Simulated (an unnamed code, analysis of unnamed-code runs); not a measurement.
# Charge state 0 of V_K in K2TiF6 (P-3m1), part 2 of 2

One charge state (0) of a vacancy in K2TiF6 (P-3m1), run in a cell of 54 host atoms with 1 K taken out.

unnamed code; plane-wave PAW DFT, r2SCAN; relaxation and single points of a defect supercell.

So far: Set-up; Geometry, r2SCAN.

## 3. Levels and charges at this geometry

Level of this step: plane-wave PAW DFT, r2SCAN; single point of a neutral defect supercell on the structure relaxed with r2SCAN (unnamed code).

This run also reports how far each state near the gap is spread, and the spin density at the nuclei.

Input file q0_M1.point/input.yaml:

```yaml
crystal:
  checkpoint: "../q0_M1.relax_smeared.run"
  host: checkpoint
basis:
  ecutwfc: 500
  xc_grid: 2
hamiltonian:
  xc: r2scan
kpoints:
  mp_grid: { grid: [1, 1, 1] }
magnetization:
  spin_polarized: true
  initial_magnetization: 1
  spin_locking: { lock_magnetization: hard }
scf:
  occupations: { method: fermi_dirac, width: 0.01 }
  max_iter: 100
output:
  forces: true
  eigenvalues: true
  charged_corrections:
    epsilon: [2.35, 2.35, 2.3]
    static_epsilon: [9.46, 9.46, 10.69]
    defect_position: [0.666667, 0.666667, 0.649864]
  eigenstates: { localisation: true }
  populations: true
  efg: {}
  band_densities: [{ bands: [v1, v1] }, { bands: [c1, c1] }]
  write_density: true
  write_potential: true
  volumetric_format: npy
checkpoint:
  read: "../q0_M1.relax_smeared.run"
  write: "../q0_M1.point.run"
  compress: false
  write_wavefunctions: false
  write_every: 100000
```

Launch:

```sh
dft run input.yaml --threads 4 --pin off --max-ram 7536MiB --backend cpu --events-out ev --progress --plain --runs-dir out
```

Numbers of over 12 decimals in the logs are rounded to 6 here.

Log:

```text
[...]
crystal.checkpoint: the structure is that of <dir>, a `relax` run, at its step 6: its result, under r2scan at a charge of 0 e; 53 atoms read, 0 with a starting moment; crystal.structure_sha256 for this input is
[...]
Crystal: 53 atoms, lattice volume = 777.384 Å³
Basis set: ecut = 500 eV, 19725 PW (Γ), exchange–correlation on 150×150×144 points (8 copies of the dense FFT grid, shifted against one another)
Bands: 265, of which v1, the nominal top of the filled ones, is band 212 counted from 1 (211 counted from 0)
Symmetry: 1 space group operations
[...]
k-points: 1
[...]
Stability of the state it starts from, as read at its close in the collinear treatment: not read, because the mixer in use, unlike msr1, does not test its closes by its own steps (another_mixer); its run was given moments
Starting moments: Σ|m| = 1 μB on 53 of 53 sites; this step starts from the density that it was given
[...]
SCF iter   1: F=—  HF=-61223.334643 eV  |F-HF|=—  |Δ(HF+E_count)|=         —  Δρ=3.75e-7 (↑1.12e-7 ↓3.75e-7)  dr2=1.06e-9  dr2_τ=1.22e-11  dr2_m=1.39e-10  M=1.000 μB ∫|m|=1.213 μB  β_m=1.20  ethr=1.00e-12  ⟨swp⟩=3.0  Hψ=1348  notcnv=0
[...]
spin=Collinear: Resta preconditioning applied to the charge; magnetization (m = ρ↑ − ρ↓) channel mixes plain (no charge-response kernel on spin).
SCF iter   2: F=-61223.334643 eV  HF=-61223.334643 eV  |F-HF|=1.24e-10  |Δ(HF+E_count)|=  1.53e-10  Δρ=1.62e-7 (↑1.62e-7 ↓1.06e-7)  dr2=1.39e-10  dr2_τ=9.58e-12  dr2_m=4.17e-11  M=1.000 μB ∫|m|=1.213 μB  ethr=1.00e-12  ⟨swp⟩=5.0  Hψ=1954  notcnv=0
SCF 1 converged in 2 iterations: F = -61223.334643 eV  dr2 = 1.39e-10
[...]
WARN: The input density's exchange-correlation potential varies sharply where the density is thin. Do not read a vacuum level from v_tot or v_xc, or from such a field of the output density. [...]
this state was not tested for a lower state beside it, because the mixer in use, unlike msr1, does not test its closes by its own steps (another_mixer; see scf.mixing.algorithm and scf.lower_state_search)
SCF converged after 2 iterations
Magnetization: 1.0000 μB (212.0000 up, 211.0000 down)
Absolute magnetization: 1.2133 μB (∫|ρ↑−ρ↓|, with the PAW one-centre terms)
[...]
Per-site moments (μB) at R_I (Å): [(-0.000481623, 1.143699), (-0.000481265, 1.143603), (-0.000480322, 1.143907), [... 50 left out ...]
Free energy (F): -61223.334643 eV
[...]
Internal energy: -61223.327245 eV  (E = F + TS)
E sigma→0 (E₀):  -61223.330944 eV
Entropy (-TS):   -0.007398 eV (-0.140 meV/atom)
Fermi energy:    0.768328 (↑ 3.455929, ↓ 0.768323) eV
[...]
--- Forces (eV/Å), atoms counted from 1 ---
  atom   1  K     -0.00057003    -0.00058796     0.00047630
  atom   2  K     -0.00074379     0.00016461     0.00083629
  [... 15 atoms left out ...]
  atom  18  F     -0.00015339    -0.00110438    -0.00060482
  [... 18 atoms left out ...]
  atom  37  F      0.00030613     0.00052498    -0.00065242
  [... 3 atoms left out ...]
  atom  41  F     -0.00016614     0.00042914     0.00053085
  [... 2 atoms left out ...]
  atom  44  F     -0.00161125    -0.00070196    -0.00068987
  [... 1 atom left out ...]
  atom  46  F     -0.00032642    -0.00013289    -0.00073402
  atom  47  F     -0.00074330     0.00004150     0.00002674
  [... 1 atom left out ...]
  atom  49  F      0.00009683    -0.00066388    -0.00096926
  atom  50  F      0.00095434    -0.00056118    -0.00022295
  atom  51  F      0.00120821    -0.00031146     0.00034903
  atom  52  F      0.00056348     0.00047495     0.00000278
  [... 1 atom left out ...]
  max |Σ_I F_I| component: 8.00e-4 eV/Å
--- PAW observables at the nuclei: V_zz in 10²¹ V/m², potentials from the cell's mean, atoms counted from 1 ---
  [... 34 lines on atoms farther from the defect left out ...]
  atom  18  F  V_zz =    +3.924495   η = 0.9353   by run symmetry: allowed
            electrostatic potential = -735.698227 V   contact ρ = 3120.992566 e/Å³   contact ρ_s (e/Å³): all electrons +0.015957, valence +0.058992
  [... 36 lines on atoms farther from the defect left out ...]
  atom  37  F  V_zz =    +3.052181   η = 0.8327   by run symmetry: allowed
[...]
atom  41  F  V_zz =    +3.046761   η = 0.8418   by run symmetry: allowed
[...]
atom  44  F  V_zz =    +3.051894   η = 0.8329   by run symmetry: allowed
[...]
atom  46  F  V_zz =    +3.611975   η = 0.5685   by run symmetry: allowed
[...]
atom  47  F  V_zz =    +3.609218   η = 0.5672   by run symmetry: allowed
[...]
atom  49  F  V_zz =    +3.607287   η = 0.5719   by run symmetry: allowed
[...]
atom  50  F  V_zz =    +3.608074   η = 0.5701   by run symmetry: allowed
[...]
atom  51  F  V_zz =    +3.621223   η = 0.5557   by run symmetry: allowed
[...]
atom  52  F  V_zz =    +3.620516   η = 0.5541   by run symmetry: allowed
[...]
--- Band table (eV) ---
[...]
--- Löwdin populations: 53 sites ---
  site symbol       q [e]    m [muB]
     0      K      8.1564    -0.0009
     1      K      8.1564    -0.0009
  [... 15 atoms left out ...]
    17      F      7.4887     0.0226
  [... 18 atoms left out ...]
    36      F      7.4894     0.0261
  [... 3 atoms left out ...]
    40      F      7.4891     0.0263
  [... 2 atoms left out ...]
    43      F      7.4893     0.0261
  [... 1 atom left out ...]
    45      F      7.4861     0.0312
    46      F      7.4863     0.0312
  [... 1 atom left out ...]
    48      F      7.4860     0.0313
    49      F      7.4861     0.0313
    50      F      7.4865     0.0305
    51      F      7.4866     0.0305
  [... 1 atom left out ...]
  spilling = 0.002655 (of n_electrons = 423.000000)
--- Band densities, each state counted as filled ---
  window                                       electrons  max residual (eV)  cut levels
  bands: [v1, v1]                    1.000000 + 1.000000             6.9e-8           1
  bands: [c1, c1]                    1.000000 + 1.000000             2.7e-6           0
```

It took 25 s on 4 threads of Arm Neoverse V1, shared host; peak memory 2 GiB.

From eigenstates.tsv, first k-point; energies on the run's zero. The participation number counts the atoms that a state is spread over, of 53; bands count from 0.

```
spin  band  energy (eV)  occupation  participation  largest share on  share
down   205        0.665        1.00           19.8               F17   0.11
down   206        0.686        1.00           19.6               F48   0.11
down   207        0.696        1.00           24.9               F22   0.06
down   208        0.697        1.00           25.2               F27   0.08
down   209        0.739        0.95           24.9               F13   0.09
down   210        0.739        0.95           24.6               F12   0.08
down   211        0.790        0.10           33.3               F12   0.04
down   212        6.233        0.00            9.2              Ti34   0.15
down   213        6.285        0.00            8.6               Ti9   0.22
down   214        6.285        0.00            8.4               Ti7   0.21
down   215        6.293        0.00            7.7              Ti35   0.23
  up   206        0.612        1.00           22.7               F53   0.09
  up   207        0.637        1.00           21.7               F10   0.09
  up   208        0.638        1.00           22.1               F13   0.09
  up   209        0.646        1.00           34.6               F39   0.04
  up   210        0.668        1.00           25.1               F24   0.07
  up   211        0.668        1.00           25.5               F41   0.08
  up   212        6.236        0.00            9.2              Ti34   0.15
  up   213        6.284        0.00            9.0               Ti9   0.17
  up   214        6.284        0.00            8.9               Ti8   0.16
  up   215        6.292        0.00            8.5              Ti35   0.19
  up   216        6.292        0.00            8.1              Ti33   0.17
```

Löwdin populations of the atoms near the centre, and their excess over far atoms of the same element, which can also hold differences between inequivalent host sites (the log counts sites from 0):

```csv
atom,distance from the centre (Å),electrons,excess
F41,2.86,7.489,-0.024
F44,2.86,7.489,-0.024
F37,2.86,7.489,-0.024
F51,2.96,7.486,-0.027
F46,2.96,7.486,-0.027
F50,2.96,7.486,-0.027
F49,2.96,7.486,-0.027
F47,2.96,7.486,-0.027
```

The largest moments in the atoms' spheres: F12 0.05, F16 0.05, F10 0.05, F13 0.05, F17 0.05, F14 0.04 μB.

Isotropic hyperfine couplings from the contact spin densities (Fermi contact term with core polarisation, no dipolar part), the largest:

| atom | isotope | distance from the centre (Å) | contact spin density (e/Å³) | A (MHz) |
| --- | --- | --- | --- | --- |
| F12 | 19F | 4.96 | 0.0378 | 23.6 |
| F16 | 19F | 4.97 | 0.0377 | 23.5 |
| F10 | 19F | 4.96 | 0.0372 | 23.2 |
| F13 | 19F | 4.96 | 0.0371 | 23.1 |
| F17 | 19F | 4.96 | 0.0369 | 23.0 |
| F14 | 19F | 4.96 | 0.0363 | 22.6 |
| F48 | 19F | 4.88 | 0.0306 | 19.1 |
| F45 | 19F | 4.88 | 0.0305 | 19.0 |
| F53 | 19F | 4.88 | 0.0299 | 18.6 |
| F49 | 19F | 2.96 | 0.0229 | 14.3 |

Spin density in the ac plane at fractional y = 0.667, through the centre, with atoms of K and Ti and F within 0.45 Å of it.

Ten even steps from '0' (-0.81 × 1e-2 e/Å³) to '9' (4.02 × 1e-2 e/Å³), each cell a mean:
```
1111111110111111111111111111
1111111111111431111111111111
1111111111112862111111111111
1111111111111221111111111111
1111111111111111111111111111
1111111111111111111111111111
1111111111111111111111111111
1111221111111111111111111111
1111693111111111111111111111
1112792111111111111111111111
1111221110011111111111111111
1111111100011111111111111111
1111111100011111111111111111
1111111111111221111111111111
1111111111112752111111111111
1111111111112321111111111111
1111111111111111111111111111
1111111111111111111111111111
1111111111111111111111111111
1111111111111111111111111111
1111452111111111111111111111
1111452111111111111111111111
1111111111111111111111111111
1111111100011111111111111111
```
Columns run along a (9.9 Å), rows up along c (9.2 Å). Atoms in or near the plane, at fractional coordinates: K at (0.00, 0.35), K at (0.67, 0.15), Ti at (0.33, 0.00), F at (0.48, 0.38), F at (0.17, 0.12), K at (0.98, 0.84), Ti at (0.33, 0.50), F at (0.49, 0.89), F at (0.17, 0.61).

Electrostatic potential energy in the ac plane at fractional y = 0.667, through the centre, with atoms of K and Ti and F within 0.45 Å of it. With pseudopotentials it is smooth inside the atoms' cores, unlike the true potential.

Ten even steps from '_' (-38 eV) to '@' (11 eV), each cell a mean:
```
%%%%@@@@@@%%##--____..--##**##@@@@@@@@@@@@@@@@@@@@@@%%%%
++##%%@@@@@@%%**--::--**--__..**@@@@@@@@@@@@@@@@@@%%**++
__--##%%@@@@@@%%########::____==@@@@@@@@@@@@@@@@%%**::__
__::**%%@@@@@@@@@@@@@@@@**::--##@@@@@@@@@@@@@@@@%%++____
__--##%%@@@@@@@@@@@@@@@@@@@@@@@@@@@@@@@@@@@@@@@@%%**::__
==**%%@@@@@@@@@@@@@@@@@@@@@@@@@@@@@@@@@@@@@@@@@@@@%%**==
%%%%@@@@@@@@@@@@@@@@@@@@@@@@@@@@@@@@@@@@@@@@@@@@@@@@%%%%
@@@@@@%%++++##@@@@@@@@@@@@@@@@@@@@@@@@@@@@@@@@@@@@@@@@@@
@@@@@@++____--%%%%%%%%%%@@@@@@@@@@@@@@@@@@@@@@@@@@@@@@@@
@@@@@@++____::##++==++##%%@@@@@@@@@@@@@@@@@@@@@@@@@@@@@@
@@@@@@%%++==**++::__..==##%%@@@@@@@@@@@@@@@@@@@@@@@@@@@@
@@@@@@@@@@%%##--______::**%%@@@@@@@@@@@@@@@@@@@@@@@@@@@@
##%%%%@@@@%%##==..____--**##%%@@@@@@@@@@@@@@@@@@@@@@%%%%
--++##%%@@@@%%**--::--++==..--##@@@@@@@@@@@@@@@@@@%%**--
__..++%%@@@@@@%%########::____++@@@@@@@@@@@@@@@@%%##--__
____++%%@@@@@@@@@@@@@@%%==....**@@@@@@@@@@@@@@@@%%**::__
..--**%%@@@@@@@@@@@@@@@@@@####@@@@@@@@@@@@@@@@@@%%##==..
++##%%@@@@@@@@@@@@@@@@@@@@@@@@@@@@%%####%%@@@@@@@@%%##**
%%@@@@@@@@@@@@@@@@@@@@@@@@@@@@@@%%++----++%%@@@@@@@@@@%%
@@@@@@%%++==##@@@@@@@@@@@@@@@@%%**::____::**%%@@@@@@@@@@
@@@@@@==____--%%%%%%%%%%@@@@@@%%++..____..**%%@@@@@@@@@@
@@@@@@++____--**++==++##%%@@@@%%##--....==##%%@@@@@@@@@@
@@@@@@%%++==**==..__..==##%%@@@@%%##****##%%@@@@@@@@@@@@
@@@@@@@@@@%%**::______--##%%@@@@@@@@%%%%@@@@@@@@@@@@@@@@
```
Columns run along a (9.9 Å; values clipped at the 3rd and 97th percentile), rows up along c (9.2 Å). Atoms in or near the plane, at fractional coordinates: K at (0.00, 0.35), K at (0.67, 0.15), Ti at (0.33, 0.00), F at (0.48, 0.38), F at (0.17, 0.12), K at (0.98, 0.84), Ti at (0.33, 0.50), F at (0.49, 0.89), F at (0.17, 0.61).

Valence density in the ac plane at fractional y = 0.667, through the centre, with atoms of K and Ti and F within 0.45 Å of it. It is the smooth field of the valence electrons, not physical close to the nuclei.

Values in units of 1e0 e/Å³, 13 rows by 16 columns, each cell a mean:
```
0.4 0.1 0.1 0.1 2.0 4.9 1.7 2.9 2.2 0.2 0.0 0.0 0.0 0.0 0.1 0.5
2.8 0.5 0.0 0.1 0.2 0.2 0.7 6.6 5.3 0.3 0.0 0.0 0.0 0.1 0.8 3.2
2.5 0.4 0.0 0.0 0.0 0.0 0.1 0.6 0.5 0.1 0.0 0.0 0.0 0.0 0.7 2.9
0.3 0.1 0.3 0.3 0.1 0.0 0.0 0.0 0.0 0.0 0.0 0.0 0.0 0.0 0.1 0.3
0.0 0.5 5.4 4.6 0.4 0.1 0.1 0.0 0.0 0.0 0.0 0.0 0.0 0.0 0.0 0.0
0.0 0.4 3.8 3.3 1.5 3.4 1.1 0.1 0.0 0.0 0.0 0.0 0.0 0.0 0.0 0.0
0.2 0.1 0.2 0.3 3.0 8.2 3.1 0.5 0.3 0.0 0.0 0.0 0.0 0.0 0.0 0.1
2.3 0.5 0.1 0.1 0.5 1.5 1.0 5.6 4.2 0.3 0.0 0.0 0.0 0.0 0.3 1.9
3.6 0.9 0.1 0.1 0.1 0.1 0.4 4.2 3.1 0.2 0.0 0.0 0.0 0.0 0.5 3.1
0.9 0.2 0.1 0.1 0.0 0.0 0.1 0.2 0.2 0.2 0.5 0.4 0.1 0.0 0.1 0.8
0.0 0.3 2.2 1.7 0.2 0.0 0.1 0.0 0.1 0.9 3.2 2.6 0.4 0.0 0.0 0.0
0.0 0.6 7.0 5.4 0.7 0.7 0.3 0.1 0.1 0.9 3.0 2.4 0.4 0.0 0.0 0.0
0.0 0.1 0.8 0.8 3.4 7.4 2.1 0.2 0.1 0.1 0.4 0.3 0.1 0.0 0.0 0.0
```
Columns run along a (9.9 Å), rows up along c (9.2 Å). Atoms in or near the plane, at fractional coordinates: K at (0.00, 0.35), K at (0.67, 0.15), Ti at (0.33, 0.00), F at (0.48, 0.38), F at (0.17, 0.12), K at (0.98, 0.84), Ti at (0.33, 0.50), F at (0.49, 0.89), F at (0.17, 0.61).

From the caveats of place-levels on the r2SCAN run of this state at the zone centre alone, each cut to its opening words:

- charge 0 (1 μB): its only k-point is the zone centre, where a defect's energies can be off by tenths of an eV or more
- charge 0 (1 μB): its displacements don't fall off away from the defect: farther atoms stand 0.05 Å off the host's places
- charge 0 (1 μB): flagged: stability check not made

## 4. Outcome

```
charge                                                                 : 0
total moment                                                           : 1.00 μB, locked in the input
energy gained in the first finished relaxation of this state as set up : 0.72 eV, from the randomly displaced start
largest displacement from the ideal sites                              : 0.18 Å
atoms nearest to the centre                                            : F 2.86, F 2.86, F 2.86, F 2.96, F 2.96, F 2.96, F 2.96, F 2.96, F 2.96 Å
states at the filling edge                                             : filled in part
largest moment in an atom's sphere                                     : 0.05 μB on F12; 5 others come within a tenth of that
```

What this shows: At charge 0 the cell relaxes by 0.72 eV from its start (a figure that depends in part on that start) in its first finished relaxation; after the last one (r2SCAN) atoms stand up to 0.18 Å from the ideal sites. place-levels (r2SCAN) holds charge 0 at 1 μB, and puts (0/−1) at 0.23 eV above the valence top, with a gap of 5.47 eV. The energy fell by 0.725 eV from the randomly displaced start; against the sites as typed, K28 ends farthest off, by 0.18 Å. Under r2SCAN at the zone centre alone, some levels at the filling edge are filled in part, under a smearing of 0.01 eV. Under r2SCAN the spin or a carrier reads as spread out; as far as it is, those hyperfine couplings shrink as the cell grows and aren't those of a centre alone. Limits: sampling at the zone centre alone can move energies of charged and open-shell states by tenths of an eV or more in cells of this size; r2SCAN makes the gap too small and tends to spread out bound carriers.

[Logs are printed without paths, hosts, clocks, repeated set-up lines and the standing remarks that a program may print on its own settings, such as how far it seeks lower states.]

[Hosts, paths, dates, database ids (printed as entryN), source tags and the programs' standing remarks are cut or masked in the printed files.]

[A defect's name tells the site on which it was built; relaxed atoms can leave that site.]

[For some hosts the program warned that the k-mesh of the response run may be too coarse for force constants and the static dielectric constant; such warnings are not shown here.]
